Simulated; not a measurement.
**V_N (0) in a 210-atom cell of Si3N4 (P6_3/m)**

Wanted: the geometry of V_N at charge 0 in Si3N4 (P6_3/m), and the states that it brings. We take a cell of 210 host atoms with 1 N taken out.

Calculated with an electronic-structure code; plane-wave PAW DFT, PBEsol and HSE06; relaxation and single points of a defect supercell.

## (1) The structure

The cell holds 209 atoms: 90 Si and 119 N. Cell: a = 13.206 Å, b = 13.206 Å, c = 14.551 Å, α = 90.0°, β = 90.0°, γ = 120.0°. It derives from Si3N4 (space group P6_3/m). Nearest the centre at fractional (0.576, 0.453, 0.550): Si142 at 1.74 Å, Si101 at 1.74 Å, Si98 at 1.74 Å, N104 at 2.78 Å, N164 at 2.82 Å, N123 at 2.82 Å, N157 at 2.82 Å, N116 at 2.82 Å.

Known beforehand: the electronic dielectric constant, (4.29, 4.29, 4.37), and the static one, (8.29, 8.29, 8.25), computed on the host (DFPT, PBEsol).

The cell's shortest repeat is 13.2 Å.

The total moment is held at 1 μB.

## (2) Geometry, PBEsol

Random displacements of about 0.04 Å break the site symmetry at the start, so that the relaxation can reach a distorted minimum if there is one. Forces are taken at one point at (¼, ¼, ¼). The electron count is odd, so at least one spin is unpaired; this run locks the moment at 1 μB.

Contents of q0_M1.relax/input.yaml:

```yaml
crystal:
  lattice:
    - [11.43668372, 6.60297242, 0.0]
    - [-11.43668372, 6.60297242, 0.0]
    - [0.0, 0.0, 2.91025635]
  atoms:
    - { symbol: Si, position: [0.019501, 0.806555, 0.75] }
    - { symbol: Si, position: [0.352834, 0.473222, 0.75] }
    - { symbol: Si, position: [0.686167, 0.139889, 0.75] }
    - { symbol: Si, position: [0.212945, 0.019501, 0.25] }
    - { symbol: Si, position: [0.546278, 0.686167, 0.25] }
    - { symbol: Si, position: [0.879612, 0.352834, 0.25] }
    - { symbol: Si, position: [0.139889, 0.453722, 0.25] }
    - { symbol: Si, position: [0.473222, 0.120388, 0.25] }
    - { symbol: Si, position: [0.806555, 0.787055, 0.25] }
    - { symbol: Si, position: [0.193445, 0.212945, 0.75] }
    - { symbol: Si, position: [0.526778, 0.879612, 0.75] }
    - { symbol: Si, position: [0.860111, 0.546278, 0.75] }
    - { symbol: Si, position: [0.120388, 0.647166, 0.75] }
    - { symbol: Si, position: [0.453722, 0.313833, 0.75] }
    - { symbol: Si, position: [0.787055, 0.980499, 0.75] }
    - { symbol: Si, position: [0.313833, 0.860111, 0.25] }
    - { symbol: Si, position: [0.647166, 0.526778, 0.25] }
    - { symbol: Si, position: [0.980499, 0.193445, 0.25] }
    - { symbol: "N", position: [0.0, 0.666667, 0.75] }
    - { symbol: "N", position: [0.333333, 0.333333, 0.75] }
    - { symbol: "N", position: [0.666667, 0.0, 0.75] }
    - { symbol: "N", position: [0.0, 0.333333, 0.25] }
    - { symbol: "N", position: [0.333333, 0.0, 0.25] }
    - { symbol: "N", position: [0.666667, 0.666667, 0.25] }
    - { symbol: "N", position: [0.213458, 0.456533, 0.75] }
    - { symbol: "N", position: [0.546792, 0.123199, 0.75] }
    - { symbol: "N", position: [0.880125, 0.789866, 0.75] }
    - { symbol: "N", position: [0.090259, 0.880125, 0.25] }
    - { symbol: "N", position: [0.423592, 0.546792, 0.25] }
    - { symbol: "N", position: [0.756926, 0.213458, 0.25] }
    - { symbol: "N", position: [0.123199, 0.576408, 0.25] }
    - { symbol: "N", position: [0.456533, 0.243074, 0.25] }
    - { symbol: "N", position: [0.789866, 0.909741, 0.25] }
    - { symbol: "N", position: [0.210134, 0.090259, 0.75] }
    - { symbol: "N", position: [0.543467, 0.756926, 0.75] }
    - { symbol: "N", position: [0.876801, 0.423592, 0.75] }
    - { symbol: "N", position: [0.119875, 0.210134, 0.25] }
    - { symbol: "N", position: [0.453208, 0.876801, 0.25] }
    - { symbol: "N", position: [0.786542, 0.543467, 0.25] }
    - { symbol: "N", position: [0.243074, 0.786542, 0.75] }
    - { symbol: "N", position: [0.576408, 0.453208, 0.75] }
    - { symbol: "N", position: [0.909741, 0.119875, 0.75] }
  supercell: [1, 1, 5]
  defects: [{ vacancy: 124 }]
basis:
  ecutwfc: 420
  xc_grid: 2
hamiltonian:
  xc: pbesol
  pseudopotentials: { kind: paw, paw: { folder: soft_1 }, xc_functional: pbe }
kpoints:
  mp_grid: { grid: [1, 1, 1], shift: [0.25, 0.25, 0.25] }
magnetization:
  spin_polarized: true
  initial_magnetization: 1
  spin_locking: { lock_magnetization: hard }
scf:
  occupations: { method: fixed }
  max_iter: 60
output:
  forces: true
  charged_corrections:
    epsilon: [4.29, 4.29, 4.37]
    static_epsilon: [8.29, 8.29, 8.25]
    defect_position: [0.576408, 0.453209, 0.55]
relax:
  f_tol: 0.02
  max_steps: 60
  random_displacement: { amplitude: 0.04, seed: 2439 }
checkpoint:
  write: "../q0_M1.relax.run"
  compress: false
  write_wavefunctions: true
  write_every: 100000
```

Run with:

```console
$ dft run input.yaml --threads 32 --pin off --max-ram 84787MiB --backend cuda --events-out ev --progress --plain --runs-dir out --max-vram 78GiB
```

Numbers of over 12 decimals in the logs are rounded to 6 here.

The log of the run:

```text
[... repeated set-up lines and file paths are left out, and long positions are rounded to six places ...]
Engine: dft, aarch64-unknown-linux-gnu
Pseudopotentials: kind: paw
Pseudopotential: Si, paw, valence charge 4, recommended cutoff 420 eV (normal), soft_1/Si.paw
Pseudopotential: N, paw, valence charge 5, recommended cutoff 420 eV (normal), soft_1/N.paw
Functional definition: PBEsol
  exchange = pbesol_x
  correlation = pbesol_c
[...]
Crystal: 209 atoms, lattice volume = 2197.712 Å³
Basis set: ecut = 420 eV, 42889 PW (Γ), exchange–correlation on 180×180×200 points (8 copies of the dense FFT grid, shifted against one another)
Bands: 687, of which v1, the nominal top of the filled ones, is band 478 counted from 1 (477 counted from 0)
Symmetry: 1 space group operations
k-points: 1
Non-local potential: Si, projectors of the file, l = 0: 2, l = 1: 2, l = 2: 1
Non-local potential: N, projectors of the file, l = 0: 2, l = 1: 2, l = 2: 1
PAW form: soft (Blöchl's): semilocal exchange-correlation on the pseudo side does not see the compensation charge
PAW frozen core: Si, regenerated for the run's functional, and the local potential with it (the file was generated under x = pbe(κ = 0.804, μ = 0.219515), c = pbe(β = 0.066725))
PAW frozen core: N, regenerated for the run's functional, and the local potential with it (the file was generated under x = pbe(κ = 0.804, μ = 0.219515), c = pbe(β = 0.066725))
PAW one-centre angular grid: Si, 110 points (default); XC on 64 Gauss nodes
PAW one-centre angular grid: N, 110 points (default); XC on 64 Gauss nodes
Initial density: superposition of atomic densities (chi_scale 0.1, normalization cell, long waves kept (reshape's long-wave potential 0.15 eV rms))
Starting moments: Σ|m| = 1 μB on 209 of 209 sites
Initial wavefunctions: pseudopotential atomic-orbital guess
[...]
Functional: x = pbesol(κ = 0.804, μ = 0.123457), c = pbesol(β = 0.046)
SCF iter   1: F=—  HF=-101375.613170 eV  |Δ(HF+E_count)|=         —  Δρ=7.37e-2 (↑7.34e-2 ↓7.37e-2)  dr2=5.00e2  dr2_m=9.24e-2  M=1.000 μB ∫|m|=1.030 μB  Hψ=5420
preconditioner: auto → Resta (q_TF=auto, 2.374 Å⁻¹)  ε∞=3.5  [insulator: Δε(μ)=0.108 eV  Ē_g=15.345 eV  n_scr=502 (ndim 8)  ℏωp=24.5 eV  f_vac=0.009  ε∞_Penn≈3.5]
spin=Collinear: Resta preconditioning applied to the charge; magnetization (m = ρ↑ − ρ↓) channel mixes plain (no charge-response kernel on spin).
SCF iter   2: F=—  HF=-101254.395572 eV  |Δ(HF+E_count)|=    1.21e2  Δρ=3.76e-2 (↑3.74e-2 ↓3.76e-2)  dr2=1.26e2  dr2_m=4.89e-2  M=1.000 μB ∫|m|=1.026 μB  Hψ=2347
[...]
SCF iter  13: F=-101217.519115 eV  HF=-101217.519115 eV  |Δ(HF+E_count)|=   5.50e-8  Δρ=3.18e-6 (↑3.18e-6 ↓6.93e-7)  dr2=4.19e-7  dr2_m=4.64e-8  M=1.000 μB ∫|m|=1.071 μB  Hψ=2104
SCF 1 converged in 13 iterations: F = -101217.519115 eV  dr2 = 4.19e-7
  greatest PAW one-centre occupation: 0.797 electrons in one spin orbital (limit 2), on the N atom at site 82 (counted from 0), in its partial waves of l = 0
relax step   1: F+E_penalty+E_count = -101217.51911514 eV  Δ(F+E_penalty+E_count) = +0.000e0 eV  max|allowed force component| = 2.811e0 eV/Å  Δτ_max = 0.0000 Å  (13 SCF iters, dr2 threshold 1.00e-5 eV, accepted)
[... the SCF cycles and remarks between the steps are left out from here to the last step ...]
relax step   2: F+E_penalty+E_count = -101221.32749240 eV  Δ(F+E_penalty+E_count) = -3.808e0 eV  max|allowed force component| = 1.575e0 eV/Å  Δτ_max = 0.1314 Å  (6 SCF iters, dr2 threshold 1.00e-4 eV, accepted)
relax step   3: F+E_penalty+E_count = -101223.26786926 eV  Δ(F+E_penalty+E_count) = -1.940e0 eV  max|allowed force component| = 3.319e-1 eV/Å  Δτ_max = 0.1699 Å  (6 SCF iters, dr2 threshold 1.00e-4 eV, accepted)
relax step   4: F+E_penalty+E_count = -101223.33281600 eV  Δ(F+E_penalty+E_count) = -6.495e-2 eV  max|allowed force component| = 9.919e-2 eV/Å  Δτ_max = 0.0168 Å  (5 SCF iters, dr2 threshold 6.89e-6 eV, accepted)
relax step   5: F+E_penalty+E_count = -101223.34322677 eV  Δ(F+E_penalty+E_count) = -1.041e-2 eV  max|allowed force component| = 7.037e-2 eV/Å  Δτ_max = 0.0189 Å  (6 SCF iters, dr2 threshold 6.15e-7 eV, accepted)
relax step   6: F+E_penalty+E_count = -101223.34472102 eV  Δ(F+E_penalty+E_count) = -1.494e-3 eV  max|allowed force component| = 4.554e-2 eV/Å  Δτ_max = 0.0114 Å  (6 SCF iters, dr2 threshold 4.42e-7 eV, accepted)
relax step   7: F+E_penalty+E_count = -101223.34538048 eV  Δ(F+E_penalty+E_count) = -6.595e-4 eV  max|allowed force component| = 1.026e-2 eV/Å  Δτ_max = 0.0050 Å  (5 SCF iters, dr2 threshold 8.69e-7 eV, accepted)
[...]
iter 1 solved again at ethr=1.56e-11 eV; its pass at ethr=3.10e-3 eV (dr2=1.49e-7 eV) is discarded
SCF iter   1: F=—  HF=-101223.345381 eV  |Δ(HF+E_count)|=         —  Δρ=1.30e-6 (↑1.27e-6 ↓1.30e-6)  dr2=1.50e-7  dr2_m=1.28e-9  M=1.000 μB ∫|m|=1.064 μB  Hψ=3973
[...]
SCF iter   2: F=-101223.345381 eV  HF=-101223.345381 eV  |Δ(HF+E_count)|=   4.89e-9  Δρ=8.58e-7 (↑8.47e-7 ↓8.58e-7)  dr2=7.02e-8  dr2_m=7.65e-10  M=1.000 μB ∫|m|=1.064 μB  Hψ=3199
SCF 8 converged in 2 iterations: F = -101223.345381 eV  dr2 = 7.02e-8
relax step   8: F+E_penalty+E_count = -101223.34538052 eV  Δ(F+E_penalty+E_count) = -4.130e-8 eV  max|allowed force component| = 1.028e-2 eV/Å  Δτ_max = 0.0000 Å  (2 SCF iters, accepted)
[...]
NSCF: frozen V_eff on 1 k-points
the band table was solved once a step of the walk had ended and its energy, with any forces and stress, was formed, with the checks that follow a solve (9183 applications of the Hamiltonian). They found nothing against the state; [...]
SCF converged after 2 iterations
Magnetization: 1.0000 μB (478.0000 up, 477.0000 down)
Absolute magnetization: 1.0661 μB (∫|ρ↑−ρ↓|, with the PAW one-centre terms)
Spin contamination: 0.0030 ħ² per cell (⟨S²⟩ above its minimum at these occupations)
Per-site moments (μB) at R_I (Å): [(-3.761288298997991e-7, 0.714700), (4.005219927214045e-6, 0.715214), (8.835375243636643e-8, 0.714832), [... 6 left out ...]
Free energy (F): -101223.345381 eV
Harris-Foulkes:  -101223.345381 eV  (|F-HF|=1.16e-9)
Internal energy: -101223.345381 eV  (E = F + TS)
E sigma→0 (E₀):  -101223.345381 eV
Fermi energy:    9.574800 (↑ 9.574800, ↓ 7.860788) eV
--- Per-component energies (eV) ---
  E_band       = 780.343457
  E_kinetic    = 19772.786901
  E_local      = -30370.822214  (includes V_loc(G=0)·N_el)
  E_nonlocal   = 6082.328605
  E_hartree    = 10704.076157
  E_xc         = -12225.960595
  E_vxc        = -13471.301279  (∫ρ·V_xc dr)
  E_paw        = -59533.055691  (= ΣΔE_a)
  E_vpaw       = -2640.905617  (= ΣTr[D̂ρ^β])
  E_aug_tail   = 0.106578  (compensation charges beyond the density's cutoff)
  E_ewald      = -35658.989344
  E_core_change = 6.184222  (= ΣΔE_core)
  E_smearing   = -0.000000  (= −TS)
  E_closure    = 0.000000  (closes the sum)
  Σ components = -101223.345381   (vs F -101223.345381, Δ=0.00e0)
--- Forces (eV/Å), atoms counted from 1 ---
  atom   1  Si     0.00003247     0.00051021    -0.00059041
  atom   2  Si    -0.00076600     0.00100024     0.00141812
  [... 4 atoms left out ...]
  [... 203 more lines of this table ...]
  max |Σ_I F_I| component: 1.00e-4 eV/Å
--- Band table (eV) ---
  k-point 0 ↑: bands = ["-9.9021", "-9.7414", "-9.7172", "-9.6637", "-9.5081", "-9.4809", "-9.2241", "-9.2090", "-9.1756", "-9.0617", [... rest cut ...]
  k-point 0 ↓: bands = ["-9.8997", "-9.7406", "-9.7132", "-9.6607", "-9.5073", "-9.4750", "-9.2216", "-9.2078", "-9.1715", "-9.0607", [... rest cut ...]
--- Relaxed structure (8 steps of the walk, 8 accepted, 0 SCFs on fresh bases) ---
  F+E_penalty+E_count = -101223.34538052 eV   max|allowed force component| = 1.028e-2 eV/Å
  atoms:
    - { symbol: Si, position: [0.019229, 0.806447, 0.150411] }
    - { symbol: Si, position: [0.352588, 0.473161, 0.149897] }
    [... 4 atoms left out ...]
  [... 203 more lines of this table ...]
```

The job ended after 17 s (1 × NVIDIA GB200 with 32 threads of Arm Neoverse V2, shared host; peak memory 3.7 GiB).

The steps of the relaxation:

```
step  energy less that of the first step (eV)  largest force component (eV/Å)
   1                                   0.0000                          2.8106
   2                                  -3.8084                          1.5754
   3                                  -5.7488                          0.3319
   4                                  -5.8137                          0.0992
   5                                  -5.8241                          0.0704
   6                                  -5.8256                          0.0455
   7                                  -5.8263                          0.0103
   8                                  -5.8263                          0.0103
```

The atoms that moved most (Å, from the sites as typed, ahead of the random displacement):

```
 atom      dx      dy      dz  length
 Si98  -0.015   0.228  -0.089   0.245
Si101  -0.008  -0.174   0.004   0.175
 N157   0.007   0.154  -0.070   0.169
 N123  -0.010  -0.111   0.032   0.116
 N108   0.027  -0.084   0.044   0.099
 N104   0.022   0.088  -0.012   0.091
  N83  -0.003  -0.028  -0.082   0.087
 N166  -0.021   0.016   0.078   0.083
```

The largest force component ends at 0.0103 eV/Å, within the tolerance of 0.02 eV/Å. The energy fell by 5.83 eV, counted from the randomly displaced start.

Neighbours of the ideal centre at the end:

```
 atom  distance (Å)
 Si98         1.514
Si101         1.648
Si142         1.767
 N157         2.663
 N104         2.693
 N123         2.717
 N108         2.757
 N164         2.796
 N116         2.808
```

## (3) Single point

The energy is taken again at the zone centre alone, on the same structure.

The sampling is now the zone centre alone.

Contents of q0_M1.gamma/input.yaml:

```yaml
crystal:
  checkpoint: "../q0_M1.relax.run"
  host: checkpoint
basis:
  ecutwfc: 420
  xc_grid: 2
hamiltonian:
  xc: pbesol
  pseudopotentials: { kind: paw, paw: { folder: soft_1 }, xc_functional: pbe }
kpoints:
  mp_grid: { grid: [1, 1, 1] }
magnetization:
  spin_polarized: true
  initial_magnetization: 1
  spin_locking: { lock_magnetization: hard }
scf:
  occupations: { method: fixed }
  max_iter: 60
output:
  forces: true
  charged_corrections:
    epsilon: [4.29, 4.29, 4.37]
    static_epsilon: [8.29, 8.29, 8.25]
    defect_position: [0.576408, 0.453209, 0.55]
  eigenvalues: true
checkpoint:
  read: "../q0_M1.relax.run"
  write: "../q0_M1.gamma.run"
  compress: false
  write_wavefunctions: false
  write_every: 100000
```

The log of the run:

```text
[...]
crystal.checkpoint: the structure is that of <dir>, a `relax` run, at its step 8: its result, under pbesol at a charge of 0 e; 209 atoms read, 0 with a starting moment; crystal.structure_sha256 for this input is
[...]
device memory: the entry about to start is reckoned to put 10.8 GiB on a device that reports 178.6 GiB free (of which the cap on the GPU budget leaves the run 78.0 GiB)
GPU FFT provider: cuFFT
GPU libraries: cuBLAS 13.8.1, cuFFT 12.4.0, cuSOLVER 12.3.2
GPU matrix products: emulated (plane waves: as basis.precision tells), large ones in fixed point in workspaces of 1.00 GiB
Crystal: 209 atoms, lattice volume = 2197.712 Å³
Basis set: ecut = 420 eV, 42889 PW (Γ), exchange–correlation on 180×180×200 points (8 copies of the dense FFT grid, shifted against one another)
Bands: 687, of which v1, the nominal top of the filled ones, is band 478 counted from 1 (477 counted from 0)
Symmetry: 1 space group operations
[...]
k-points: 1
[...]
Starting moments: Σ|m| = 1 μB on 209 of 209 sites; this step starts from the density that it was given
[...]
GPU buffer pool allocated for 810000 grid points (all kernels)
GPU transforms: local potential and band sums: pruned to the plane-wave sphere, on 90×90×100
[...]
SCF iter   6: F=-101223.179222 eV  HF=-101223.179222 eV  |Δ(HF+E_count)|=   8.74e-8  Δρ=4.83e-7 (↑4.83e-7 ↓4.57e-7)  dr2=3.05e-8  dr2_m=2.57e-10  M=1.000 μB ∫|m|=1.065 μB  Hψ=3270
SCF 1 converged in 6 iterations: F = -101223.179222 eV  dr2 = 3.05e-8
[...]
SCF converged after 6 iterations
Stability checked in part: among states of this total moment the steps that led to this state did not find it unstable. No probe was made; neither looks for a lower state of another moment (fixed_total_moment; see scf.lower_state_search)
Magnetization: 1.0000 μB (478.0000 up, 477.0000 down)
Absolute magnetization: 1.0677 μB (∫|ρ↑−ρ↓|, with the PAW one-centre terms)
[...]
Per-site moments (μB) at R_I (Å): [(-1.4740256195658425e-7, 0.714700), (5.318721086563331e-7, 0.715214), (-7.159420786521469e-8, 0.714832), [... 6 left out ...]
Free energy (F): -101223.179222 eV
[...]
Internal energy: -101223.179222 eV  (E = F + TS)
E sigma→0 (E₀):  -101223.179222 eV
Fermi energy:    9.593664 (↑ 9.593664, ↓ 8.076203) eV
[...]
--- Forces (eV/Å), atoms counted from 1 ---
  atom   1  Si     0.00224244     0.00525567     0.00106707
  atom   2  Si    -0.00079182     0.00285660     0.00216355
  [... 4 atoms left out ...]
  [... 203 more lines of this table ...]
  max |Σ_I F_I| component: 6.65e-6 eV/Å
--- Band table (eV) ---
[...]
```

The job ended after 2.6 s (1 × NVIDIA GB200 with 32 threads; peak memory 1.6 GiB).

Under PBEsol at the zone centre alone the largest force component on this structure is 0.01 eV/Å. Filled and empty levels lie 0.76 eV apart.

The largest moments in the atoms' spheres: Si142 0.08, Si101 0.04, N149 0.03, N166 0.03, N83 0.03, N116 0.03 μB.

(Part 1 of 2 ends here.)

[Logs are printed without paths, hosts, clocks, repeated set-up lines and the standing remarks that a program may print on its own settings, such as how far it seeks lower states.]

[Hosts, paths, dates, database ids (printed as entryN), source tags and the programs' standing remarks are cut or masked in the printed files.]

[A defect's name tells the site on which it was built; relaxed atoms can leave that site.]

[For some hosts the program warned that the k-mesh of the response run may be too coarse for force constants and the static dielectric constant; such warnings are not shown here.]
